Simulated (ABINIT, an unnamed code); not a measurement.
## RbCaH3 (Pm-3m): the gap against temperature

Wanted: the electron-phonon correction to the gap of RbCaH3 (Pm-3m).

Calculated with ABINIT 10.8.3; DFT LDA, scalar-relativistic, plane waves, PseudoDojo norm-conserving pseudopotentials.

Most raw output is cut from this account.

**1. Set-up**

The structure is cubic, space group Pm-3m (No. 221). Conventional cell: a = 4.547 Å, b = 4.547 Å, c = 4.547 Å, α = 90.00°, β = 90.00°, γ = 90.00°. Nearest to Rb lie 12 H at 3.22 Å. Ca has 6 H at 2.27 Å nearest. H has 2 Ca at 2.27 Å and 8 H at 3.22 Å and 4 Rb at 3.22 Å nearest. Farther neighbours are not listed.

**2. A probe with smearing**

A first run with smearing and empty bands tells whether the crystal has a gap, which decides between fixed occupations and smearing later on.

File probe.abi:

```
# ground state
tolvrs 1.0d-08
prtden 1
prtwf 1
prtpot 1

# basis, mesh and filling
ecut 31.0
ngkpt 4 4 4
nshiftk 1
shiftk 0.0 0.0 0.0
istwfk *1
occopt 7
tsmear 0.005
nband 18
nstep 100
diemac 9.0
prtebands 0
prtgsr 0
useylm 1

# cell and atoms
acell 3*1.0 Angstrom
rprim 
    4.547 0.0 0.0
    0.0 4.547 0.0
    0.0 0.0 4.547
ntypat 3
znucl 37 20 1
natom 5
typat 1 2 3 3 3
xred 
    0.0 0.0 0.0
    0.5 0.5 0.5
    0.0 0.5 0.5
    0.5 0.0 0.5
    0.5 0.5 0.0
pp_dirpath "./pseudo"
pseudos "Rb.upf, Ca.upf, H.upf"
```

The run is started by

```bash
$ OMP_NUM_THREADS=1 mpirun -n 4 abinit probe.abi > probe.log
```

It took 9.1 s on 4 MPI ranks of Arm Neoverse V2, shared host.

This step gave:

| Item | Value |
| --- | --- |
| volume per atom | 18.80 Å³ |
| pressure | -2.505 GPa |
| gap on the k-mesh | 2.932 eV |

A gap of 2.9 eV opens on this mesh, so the crystal is taken as an insulator; the printed pressure holds the stress of the finite basis too.

**3. Relaxation**

The harmonic expansion needs vanishing forces, and a free crystal bears no stress, so cell and atoms are brought to rest. Stress is more sensitive to the basis than forces are: the last 3 Ha under the cutoff are smoothed with ecutsm, and the cutoff is raised above that of the later runs.

File relax.abi:

```
# relaxation
ionmov 2
optcell 2
dilatmx 1.08
ntime 40
tolmxf 1.0d-05
tolvrs 1.0d-14
prtwf 0
prtden 0
chksymtnons 0

# basis, mesh and filling
ecut 39.0
ecutsm 3.0
ngkpt 4 4 4
nshiftk 1
shiftk 0.0 0.0 0.0
istwfk *1
occopt 1
nband 11
nstep 100
diemac 9.0
prtebands 0
prtgsr 0
useylm 1

# cell and atoms
acell 3*1.0 Angstrom
rprim 
    4.547 0.0 0.0
    0.0 4.547 0.0
    0.0 0.0 4.547
ntypat 3
znucl 37 20 1
natom 5
typat 1 2 3 3 3
xred 
    0.0 0.0 0.0
    0.5 0.5 0.5
    0.0 0.5 0.5
    0.5 0.0 0.5
    0.5 0.5 0.0
pp_dirpath "./pseudo"
pseudos "Rb.upf, Ca.upf, H.upf"
```

The run is started by

```bash
$ OMP_NUM_THREADS=1 mpirun -n 4 abinit relax.abi > relax.log
```

Wall time 54 s (4 MPI ranks); 3.6 min of CPU time.

The steps of the relaxation:

```csv
step,energy less that of the first step (eV),largest force (eV/Å),volume (Å³)
1,0.0000,0.0000,94.01
2,-0.0101,0.0000,93.32
3,-0.0724,0.0000,84.11
4,-0.0733,0.0000,85.12
5,-0.0733,0.0000,85.02
```

| conventional cell, symmetrised | before | after | change |
| --- | --- | --- | --- |
| a (Å) | 4.547 | 4.397 | -3.3 % |
| b (Å) | 4.547 | 4.397 | -3.3 % |
| c (Å) | 4.547 | 4.397 | -3.3 % |
| volume (Å³/atom) | 18.80 | 17.00 | -9.6 % |

The relaxed structure:

```cif
data_structure
_symmetry_space_group_name_H-M 'P 1'
_symmetry_Int_Tables_number 1
_cell_length_a 4.3972
_cell_length_b 4.3972
_cell_length_c 4.3972
_cell_angle_alpha 90.000
_cell_angle_beta 90.000
_cell_angle_gamma 90.000
_cell_volume 85.02
loop_
_atom_site_label
_atom_site_type_symbol
_atom_site_fract_x
_atom_site_fract_y
_atom_site_fract_z
_atom_site_occupancy
Rb1 Rb 0.00000 0.00000 0.00000 1
Ca2 Ca 0.50000 0.50000 0.50000 1
H3 H 0.00000 0.50000 0.50000 1
H4 H 0.50000 0.00000 0.50000 1
H5 H 0.50000 0.50000 0.00000 1
```

Read from the output:

```
volume per atom : 17.00 Å³
pressure        : -3.55e-4 GPa
```

The volume changes by -9.6 % in this run and stands -9.6 % from the first cell.

**4. Ground state**

The response is built on these wavefunctions, so the potential is converged far more tightly than an energy would need.

File gs.abi:

```
# ground state
tolvrs 1.0d-16
prtden 1
prtwf 1
prtpot 1

# basis, mesh and filling
ecut 31.0
ngkpt 4 4 4
nshiftk 1
shiftk 0.0 0.0 0.0
istwfk *1
occopt 1
nband 11
nstep 100
diemac 9.0
prtebands 0
prtgsr 0
useylm 1

# cell and atoms
acell 3*1.0 Angstrom
rprim 
    4.397240053 0.0 0.0
    0.0 4.397240053 0.0
    0.0 0.0 4.397240053
ntypat 3
znucl 37 20 1
natom 5
typat 1 2 3 3 3
xred 
    0.0 0.0 0.0
    0.5 0.5 0.5
    0.0 0.5 0.5
    0.5 0.0 0.5
    0.5 0.5 0.0
pp_dirpath "./pseudo"
pseudos "Rb.upf, Ca.upf, H.upf"
```

The run is started by

```bash
$ OMP_NUM_THREADS=1 mpirun -n 4 abinit gs.abi > gs.log
```

The job ended after 9.4 s (4 MPI ranks; 37 s of CPU time).

Numbers from this step:

* pressure: -0.1019 GPa

The cell stands at -0.10 GPa: the relaxation ran with a smoothed and higher cutoff, and the difference is a stress of the finite basis.

**5. Empty bands**

Empty bands on the ground state's density check that the gap assumed so far is there in this cell.

File gap.abi:

```
# empty bands on the ground state's density
iscf -2
getden_filepath "gso_DEN"
tolwfr 1.0d-12
nbdbuf 2
prtwf 0

# basis, mesh and filling
ecut 31.0
ngkpt 4 4 4
nshiftk 1
shiftk 0.0 0.0 0.0
istwfk *1
occopt 1
nband 15
nstep 100
diemac 9.0
prtebands 0
prtgsr 0
useylm 1

# cell and atoms
acell 3*1.0 Angstrom
rprim 
    4.397240053 0.0 0.0
    0.0 4.397240053 0.0
    0.0 0.0 4.397240053
ntypat 3
znucl 37 20 1
natom 5
typat 1 2 3 3 3
xred 
    0.0 0.0 0.0
    0.5 0.5 0.5
    0.0 0.5 0.5
    0.5 0.0 0.5
    0.5 0.5 0.0
pp_dirpath "./pseudo"
pseudos "Rb.upf, Ca.upf, H.upf"
```

The run is started by

```bash
$ OMP_NUM_THREADS=1 mpirun -n 4 abinit gap.abi > gap.log
```

Run time: 11 s. Hardware: 4 MPI ranks; 45 s of CPU time.

Read from the output:

| Property | Result |
| --- | --- |
| gap on the k-mesh | 2.829 eV |

In this cell the gap on the mesh is 2.8 eV, direct, so fixed occupations hold.

**6. Zone-centre response**

The derivative of the wavefunctions by k comes first, since the response to a field is built on it; then the field and the displacements that symmetry doesn't supply are solved at q = 0.

It reads the wavefunctions written in step 4.

File dfpt_gamma.abi:

```
ndtset 2

# common to the responses
getwfk_filepath "gso_WFK"
kptopt 2
nqpt 1
qpt 0.0 0.0 0.0
asr 0
chneut 0

# d/dk
rfelfd1 2
rfdir1 1 1 1
iscf1 -3
tolwfr1 1.0d-20

# displacements, field
rfphon2 1
rfatpol2 1 5
rfdir2 1 1 1
rfelfd2 3
getddk2 1
tolvrs2 1.0d-10
prtwf2 0
prtpot2 1

# basis, mesh and filling
ecut 31.0
ngkpt 4 4 4
nshiftk 1
shiftk 0.0 0.0 0.0
istwfk *1
occopt 1
nband 11
nstep 100
diemac 9.0
prtebands 0
prtgsr 0
useylm 1

# cell and atoms
acell 3*1.0 Angstrom
rprim 
    4.397240053 0.0 0.0
    0.0 4.397240053 0.0
    0.0 0.0 4.397240053
ntypat 3
znucl 37 20 1
natom 5
typat 1 2 3 3 3
xred 
    0.0 0.0 0.0
    0.5 0.5 0.5
    0.0 0.5 0.5
    0.5 0.0 0.5
    0.5 0.5 0.0
pp_dirpath "./pseudo"
pseudos "Rb.upf, Ca.upf, H.upf"
```

The run is started by

```bash
$ OMP_NUM_THREADS=1 mpirun -n 4 abinit dfpt_gamma.abi > dfpt_gamma.log
```

The job ended after 2 min (4 MPI ranks; 8 min of CPU time).

Read from the output:

```yaml
miss_of_the_charge_sum_rule: 0.008294 e
largest_acoustic_frequency_at_the_zone_centre_before_the_sum_rule: -0.52 cm⁻¹
highest_optical_zone_centre_mode_no_lo_to_term: 1206 cm⁻¹
lowest_optical_zone_centre_mode: 108.3 cm⁻¹
mean_high_frequency_dielectric_constant: 3.478
largest_born_charge_in_size_third_of_the_trace: 1.742 e
```

Born charge (rows field, columns displacement), before the sum rule (e), principal values of the symmetric part by kind of site:

```csv
atom,atoms with these values,low,middle,high,mean
Rb1,1,1.09,1.09,1.09,1.09
Ca2,1,1.74,1.74,1.74,1.74
H3,3,-1.07,-0.88,-0.88,-0.95
```

In full for H3:

```
-1.07  0.00  0.00
 0.00 -0.88  0.00
 0.00  0.00 -0.88
```

High-frequency dielectric tensor:

```
3.48 0.00 0.00
0.00 3.48 0.00
0.00 0.00 3.48
```

The acoustic modes at Γ come out as far as 0.5 cm⁻¹ from zero, where they should vanish, a small numerical error; the Born charges miss their sum rule by 0.0083 e, which is good.

**7. Phonons on a q mesh**

Linear response treats each wavevector of the 2×2×2 mesh in the unit cell; the first-order potentials are kept for the electron-phonon matrix elements.

File dfpt_q.abi:

```
ndtset 3

# wavevectors
qpt1 0.5 0.0 0.0
qpt2 0.5 0.5 0.0
qpt3 0.5 0.5 0.5

# displacements
getwfk_filepath "gso_WFK"
getwfq_filepath "gso_WFK"
kptopt 3
nqpt 1
rfphon 1
rfatpol 1 5
rfdir 1 1 1
tolvrs 1.0d-10
prtwf 0
prtpot 1

# basis, mesh and filling
ecut 31.0
ngkpt 4 4 4
nshiftk 1
shiftk 0.0 0.0 0.0
istwfk *1
occopt 1
nband 11
nstep 100
diemac 9.0
prtebands 0
prtgsr 0
useylm 1

# cell and atoms
acell 3*1.0 Angstrom
rprim 
    4.397240053 0.0 0.0
    0.0 4.397240053 0.0
    0.0 0.0 4.397240053
ntypat 3
znucl 37 20 1
natom 5
typat 1 2 3 3 3
xred 
    0.0 0.0 0.0
    0.5 0.5 0.5
    0.0 0.5 0.5
    0.5 0.0 0.5
    0.5 0.5 0.0
pp_dirpath "./pseudo"
pseudos "Rb.upf, Ca.upf, H.upf"
```

The run is started by

```bash
$ OMP_NUM_THREADS=1 mpirun -n 4 abinit dfpt_q.abi > dfpt_q.log
```

Wall time 7.5 min (4 MPI ranks).

Numbers from this step:

* lowest mode on the q mesh (acoustic ones at the zone centre apart): 59.95 cm⁻¹

Frequencies (cm⁻¹) before the sum rule at the irreducible wavevectors but Γ, which is solved apart; negative means imaginary. Frequencies by wavevector:

```
q (fractions)  star  mode 1  mode 2  mode 3  mode 4  mode 13  mode 14  mode 15
      0.5 0 0     3   61.82   61.82   86.84   106.9     1206     1206     1314
    0.5 0.5 0     3   59.95   64.33   64.33     126     1205     1222     1347
  0.5 0.5 0.5     1   68.63   68.63   68.63     147     1222     1222     1365
```

**8. Dispersion**

anaddb transforms the dynamical matrices to force constants, with the dipole-dipole part treated apart, and back along the path; points of the mesh come back as solved, but for the sum rule and, in polar crystals, the LO-TO term at Γ; the rest is interpolation.

File anaddb.abi:

```
ddb_filepath "all_DDB"
output_file "anaddb.abo"
outdata_prefix "anaddb"
ifcflag 1
ngqpt 2 2 2
nqshft 1
q1shft 0.0 0.0 0.0
asr 1
chneut 1
dipdip 1
dipquad 0
quadquad 0
enunit 0
eivec 0
nph1l 62
qph1l 
    0.0 5.0d-06 0.0 1.0
    0.0 0.05 0.0 1.0
    0.0 0.1 0.0 1.0
    0.0 0.15 0.0 1.0
    0.0 0.2 0.0 1.0
    0.0 0.25 0.0 1.0
    0.0 0.3 0.0 1.0
    0.0 0.35 0.0 1.0
    0.0 0.4 0.0 1.0
    0.0 0.45 0.0 1.0
    0.0 0.5 0.0 1.0
    0.05 0.5 0.0 1.0
    0.1 0.5 0.0 1.0
    0.15 0.5 0.0 1.0
    0.2 0.5 0.0 1.0
    0.25 0.5 0.0 1.0
    0.3 0.5 0.0 1.0
    0.35 0.5 0.0 1.0
    0.4 0.5 0.0 1.0
    0.45 0.5 0.0 1.0
    0.5 0.5 0.0 1.0
    0.45 0.45 0.0 1.0
    0.4 0.4 0.0 1.0
    0.35 0.35 0.0 1.0
    0.3 0.3 0.0 1.0
    0.25 0.25 0.0 1.0
    0.2 0.2 0.0 1.0
    0.15 0.15 0.0 1.0
    0.1 0.1 0.0 1.0
    0.05 0.05 0.0 1.0
    5.0d-06 5.0d-06 5.0d-06 1.0
    0.05 0.05 0.05 1.0
    0.1 0.1 0.1 1.0
    0.15 0.15 0.15 1.0
    0.2 0.2 0.2 1.0
    0.25 0.25 0.25 1.0
    0.3 0.3 0.3 1.0
    0.35 0.35 0.35 1.0
    0.4 0.4 0.4 1.0
    0.45 0.45 0.45 1.0
    0.5 0.5 0.5 1.0
    0.45 0.5 0.45 1.0
    0.4 0.5 0.4 1.0
    0.35 0.5 0.35 1.0
    0.3 0.5 0.3 1.0
    0.25 0.5 0.25 1.0
    0.2 0.5 0.2 1.0
    0.15 0.5 0.15 1.0
    0.1 0.5 0.1 1.0
    0.05 0.5 0.05 1.0
    0.0 0.5 0.0 1.0
    0.5 0.5 0.5 1.0
    0.5 0.5 0.45 1.0
    0.5 0.5 0.4 1.0
    0.5 0.5 0.35 1.0
    0.5 0.5 0.3 1.0
    0.5 0.5 0.25 1.0
    0.5 0.5 0.2 1.0
    0.5 0.5 0.15 1.0
    0.5 0.5 0.1 1.0
    0.5 0.5 0.05 1.0
    0.5 0.5 0.0 1.0
```

File mrgddb.in:

```
all_DDB
merged
4
dfpt_gammao_DS2_DDB
dfpt_qo_DS1_DDB
dfpt_qo_DS2_DDB
dfpt_qo_DS3_DDB
```

The run is started by

```bash
$ mrgddb < mrgddb.in > mrgddb.log
$ OMP_NUM_THREADS=1 anaddb anaddb.abi > anaddb.log
```

The job ended after 0.81 s (1 thread).

Numbers from this step:

```yaml
lowest_frequency_on_the_path: 0 cm⁻¹
```

Anaddb, dipole-dipole term. The phonon branches at the labelled points (cm⁻¹):

```csv
point,branch 1,branch 2,branch 3,branch 4,branch 12,branch 13,branch 14,branch 15
Γ,0,0,0,108,641,1206,1206,1291
halfway,45,45,70,108,655,1206,1206,1302
X,62,62,87,107,669,1206,1206,1314
halfway,61,63,73,118,669,1205,1216,1329
M,60,64,64,126,674,1205,1222,1347
halfway,55,58,72,114,661,1206,1214,1314
Γ,0,0,0,108,641,1206,1206,1291
halfway,62,62,68,163,651,1214,1214,1324
R,69,69,69,147,603,1222,1222,1366
halfway,62,66,69,169,648,1215,1217,1339
X,62,62,87,107,669,1206,1206,1314
jump to R,69,69,69,147,603,1222,1222,1366
halfway,65,67,67,173,639,1216,1222,1354
M,60,64,64,126,674,1205,1222,1347
```

All branches are real along the path.

**9. Density of states**

Sums over the zone need many more wavevectors than were solved, so the interpolation is sampled on a dense mesh.

File anaddb.abi:

```
ddb_filepath "all_DDB"
output_file "anaddb.abo"
outdata_prefix "anaddb"
ifcflag 1
ngqpt 2 2 2
nqshft 1
q1shft 0.0 0.0 0.0
asr 1
chneut 1
dipdip 1
dipquad 0
quadquad 0
prtdos 2
ng2qpt 10 10 10
dosdeltae 4.5563e-06
ntemper 11
temperinc 100.0
tempermin 0.0
```

The run is started by

```bash
$ OMP_NUM_THREADS=1 anaddb anaddb.abi > anaddb.log
```

Run time: 2.5 s. Hardware: 1 thread.

Numbers from this step:

- share of modes beyond 3i cm⁻¹ on the dense interpolated mesh: 0
- zero-point energy per atom: 87.66 meV
- heat capacity at 300 K: 17.07 J/(mol atoms K)
- vibrational entropy at 300 K: 22.22 J/(mol atoms K)

The phonon density of states has structure finer than the step of the table below, so its rows give means over 50 cm⁻¹, whole bins alone (the curve runs from -30 to 1392 cm⁻¹). Peaks (cm⁻¹: height): 60.0: 0.147, 195.0: 0.0566, 393.0: 0.0248, 663.0: 0.0491, 1212.0: 0.101, 1320.0: 0.0218.

Tetrahedra. Table of phonon density of states by wavenumber; means over each step:

| wavenumber (cm⁻¹) | phonon density of states (1/cm⁻¹/cell) |
| --- | --- |
| 0 | 2.6e-4 |
| 50 | 0.0524 |
| 100 | 0.0166 |
| 150 | 0.0253 |
| 200 | 0.0275 |
| 250 | 0.00785 |
| 300 | 0.0102 |
| 350 | 0.0170 |
| 400 | 0.0229 |
| 450 | 0.0156 |
| 500 | 0.0129 |
| 550 | 0.00826 |
| 600 | 0.00298 |
| 650 | 0.0187 |
| 700 | 4.7e-4 |
| 750 | 0 |
| 800 | 0 |
| 850 | 0 |
| 900 | 0 |
| 950 | 0 |
| 1000 | 0 |
| 1050 | 0 |
| 1100 | 0 |
| 1150 | 0 |
| 1200 | 0.0362 |
| 1250 | 0.00302 |
| 1300 | 0.00903 |
| 1350 | 0.0109 |

Harmonic thermodynamic functions per atom, summed over the density of states scaled to three modes an atom; melting is ignored. Thermodynamic functions:

| T (K) | F_vib (meV/atom) | S (J/mol-atom/K) | C_V (J/mol-atom/K) |
| --- | --- | --- | --- |
| 0 | 87.66 | 0 | 0 |
| 50 | 87.15 | 3.046 | 5.016 |
| 100 | 84.3 | 7.865 | 9.067 |
| 200 | 71.82 | 15.88 | 14.15 |
| 300 | 51.96 | 22.22 | 17.07 |
| 400 | 26.16 | 27.41 | 19.03 |
| 500 | -4.59 | 31.82 | 20.43 |
| 600 | -39.59 | 35.63 | 21.43 |
| 700 | -78.3 | 39 | 22.16 |
| 800 | -120.3 | 41.99 | 22.7 |
| 900 | -165.2 | 44.69 | 23.11 |
| 1000 | -212.8 | 47.14 | 23.41 |

At 300 K the heat capacity has reached 68 % of the Dulong-Petit value.

**10. Zone-centre analysis**

anaddb reads the merged derivatives, imposes the acoustic sum rule and charge neutrality, and adds the LO-TO term along chosen directions.

File anaddb.abi:

```
ddb_filepath "gamma_DDB"
output_file "anaddb.abo"
outdata_prefix "anaddb"
asr 1
chneut 1
enunit 2
eivec 1
nph1l 1
qph1l 0.0 0.0 0.0 1.0
dieflag 1
nph2l 3
qph2l 
    1.0 0.0 0.0 0.0
    0.0 0.0 1.0 0.0
    1.0 1.0 1.0 0.0
```

File mrgddb.in:

```
gamma_DDB
merged
2
dfpt_gammao_DS2_DDB
gso_DDB
```

The run is started by

```bash
$ mrgddb < mrgddb.in > mrgddb.log
$ OMP_NUM_THREADS=1 anaddb anaddb.abi > anaddb.log
```

The job ended after 0.54 s (1 thread).

Read from the output:

```yaml
mean_static_dielectric_constant: 12.02
highest_mode_moved_by_the_lo_to_term: 1291 cm⁻¹
```

No LO-TO term; unit eigenvectors of the mass-weighted matrix, from anaddb's displacements. The modes at Γ (shares of kinetic energy by element, %):

| mode | frequency (cm⁻¹) | symmetry | Rb % | Ca % | H % |
| --- | --- | --- | --- | --- | --- |
| 1 | 0.0 | acoustic | 66 | 31 | 2 |
| 2 | 0.0 | acoustic | 66 | 31 | 2 |
| 3 | 0.0 | acoustic | 66 | 31 | 2 |
| 4 | 108.3 | T1u | 34 | 62 | 5 |
| 5 | 108.3 | T1u | 34 | 62 | 5 |
| 6 | 108.3 | T1u | 34 | 62 | 5 |
| 7 | 347.8 | T2u | 0 | 0 | 100 |
| 8 | 347.8 | T2u | 0 | 0 | 100 |
| 9 | 347.8 | T2u | 0 | 0 | 100 |
| 10 | 404.5 | T1u | 0 | 5 | 95 |
| 11 | 404.5 | T1u | 0 | 5 | 95 |
| 12 | 404.5 | T1u | 0 | 5 | 95 |
| 13 | 1206.3 | T1u | 0 | 2 | 98 |
| 14 | 1206.3 | T1u | 0 | 2 | 98 |
| 15 | 1206.3 | T1u | 0 | 2 | 98 |

Displacements in mode 4 (108.3 cm⁻¹), the largest set to 1:
```
Rb1  0.00  0.00 -0.48
Ca2  0.00  0.00  0.95
H3   0.00  0.00  1.00
H4   0.00  0.00  1.00
H5   0.00  0.00  0.89
```

Displacements in mode 13 (1206.3 cm⁻¹), the largest set to 1:
```
Rb1  0.00  0.00  0.00
Ca2  0.00  0.00  0.02
H3   0.00  0.00  0.05
H4   0.00  0.00  0.05
H5   0.00  0.00 -1.00
```

Trace of the oscillator strength, degenerate modes summed. Infrared lines, with heights relative to the strongest:

```csv
position (cm⁻¹),lines merged,"IR intensity, relative"
108,3,2.5
348,3,0.0
404,3,100
1206,3,60
```

Static dielectric tensor (ions relaxed, fixed cell):

```
12.02  0.00  0.00
 0.00 12.02  0.00
 0.00  0.00 12.02
```

**11. Levels on a dense mesh**

The self-energy needs states at k+q for every q of the fine mesh, and a few empty bands; the higher ones come from a Sternheimer equation.

File nscf.abi:

```
# bands on a dense mesh
iscf -2
getden_filepath "gso_DEN"
tolwfr 1.0d-16
nbdbuf 2
prtwf 1

# basis, mesh and filling
ecut 31.0
ngkpt 8 8 8
nshiftk 1
shiftk 0.0 0.0 0.0
istwfk *1
occopt 1
nband 19
nstep 100
diemac 9.0
prtebands 0
prtgsr 0
useylm 1

# cell and atoms
acell 3*1.0 Angstrom
rprim 
    4.397240053 0.0 0.0
    0.0 4.397240053 0.0
    0.0 0.0 4.397240053
ntypat 3
znucl 37 20 1
natom 5
typat 1 2 3 3 3
xred 
    0.0 0.0 0.0
    0.5 0.5 0.5
    0.0 0.5 0.5
    0.5 0.0 0.5
    0.5 0.5 0.0
pp_dirpath "./pseudo"
pseudos "Rb.upf, Ca.upf, H.upf"
```

The run is started by

```bash
$ OMP_NUM_THREADS=1 mpirun -n 4 abinit nscf.abi > nscf.log
```

It took 35 s on 4 MPI ranks.

**12. Band edges against temperature**

Fan and Debye-Waller terms are first summed on the solved q mesh alone.

File zpr.abi:

```
# electron-phonon self-energy
optdriver 7
eph_task 4
getwfk_filepath "nscfo_WFK"
getddb_filepath "all_DDB"
getdvdb_filepath "all_DVDB"
getpot_filepath "gso_POT"
eph_stern 1
ddb_ngqpt 2 2 2
eph_ngqpt_fine 2 2 2
eph_intmeth 1
zcut 0.1 eV
tmesh 0.0 100.0 7
gw_qprange 0
symsigma 1
eph_np_pqbks 1 4 1 1 1
dipquad 0
quadquad 0
prtphdos 0
ph_nqpath 0

# basis, mesh and filling
ecut 31.0
ngkpt 8 8 8
nshiftk 1
shiftk 0.0 0.0 0.0
istwfk *1
occopt 1
nband 17
nstep 100
diemac 9.0
prtebands 0
prtgsr 0
useylm 1

# cell and atoms
acell 3*1.0 Angstrom
rprim 
    4.397240053 0.0 0.0
    0.0 4.397240053 0.0
    0.0 0.0 4.397240053
ntypat 3
znucl 37 20 1
natom 5
typat 1 2 3 3 3
xred 
    0.0 0.0 0.0
    0.5 0.5 0.5
    0.0 0.5 0.5
    0.5 0.0 0.5
    0.5 0.5 0.0
pp_dirpath "./pseudo"
pseudos "Rb.upf, Ca.upf, H.upf"
```

The run is started by

```bash
$ OMP_NUM_THREADS=1 mpirun -n 4 abinit zpr.abi > zpr.log
```

Elapsed: 6.1 s, on 4 MPI ranks; 24 s of CPU time.

The program raised no error, yet the settings are not those of a careful run.

**13. Electron-phonon self-energy**

The sum is carried to a 4×4×4 mesh with interpolated potentials, at a broadening of 0.1 eV.

Edit zpr.abi of step 12 so:

```diff
@@ -9,3 +9,3 @@
 ddb_ngqpt 2 2 2
-eph_ngqpt_fine 2 2 2
+eph_ngqpt_fine 4 4 4
 eph_intmeth 1
```

Run time: 17 s. Hardware: 4 MPI ranks; 66 s of CPU time.

Read from the output:

* Kohn-Sham gap on the mesh: 2.829 eV
* zero-point shift of the gap: -185 meV
* shift of the gap at 300 K: -209 meV

At zero temperature. Terms at the band edges:

| edge | k (fractions) | Kohn-Sham level (eV) | Fan (meV) | Debye-Waller (meV) | sum (meV) | Z |
| --- | --- | --- | --- | --- | --- | --- |
| valence top | 0.5 0.5 0 | 0.384 | -2507 | 2670 | 163 | 0.773 |
| conduction bottom | 0.5 0.5 0 | 3.213 | -279 | 257 | -22 | 0.916 |

At 0 K, on the mass shell, the valence top moves by +163 meV and the conduction bottom by -22 meV; Fan and Debye-Waller terms largely cancel.

**14. Electron-phonon self-energy**

The sum is carried to a 8×8×8 mesh with interpolated potentials, at a broadening of 0.1 eV.

Edit zpr.abi of step 13 so:

```diff
@@ -9,3 +9,3 @@
 ddb_ngqpt 2 2 2
-eph_ngqpt_fine 4 4 4
+eph_ngqpt_fine 8 8 8
 eph_intmeth 1
```

Wall time 62 s (4 MPI ranks); 4.1 min of CPU time.

This step gave:

* zero-point shift of the gap: -258 meV
* shift of the gap at 300 K: -292 meV

At zero temperature. Terms at the band edges:

| edge | k (fractions) | Kohn-Sham level (eV) | Fan (meV) | Debye-Waller (meV) | sum (meV) | Z |
| --- | --- | --- | --- | --- | --- | --- |
| valence top | 0.5 0.5 0 | 0.384 | -2464 | 2670 | 206 | 0.696 |
| conduction bottom | 0.5 0.5 0 | 3.213 | -315 | 263 | -52 | 0.862 |

At 0 K, on the mass shell, the valence top moves by +206 meV and the conduction bottom by -52 meV; Fan and Debye-Waller terms largely cancel.

(Part 1 of 2 ends here.)

[Host names and launcher messages were left out of these logs when they were recorded.]

[Logs are printed without paths, hosts, clocks, repeated set-up lines and the standing remarks that a program may print on its own settings, such as how far it seeks lower states.]

[Hosts, paths, dates, database ids (printed as entryN), source tags and the programs' standing remarks are cut or masked in the printed files.]
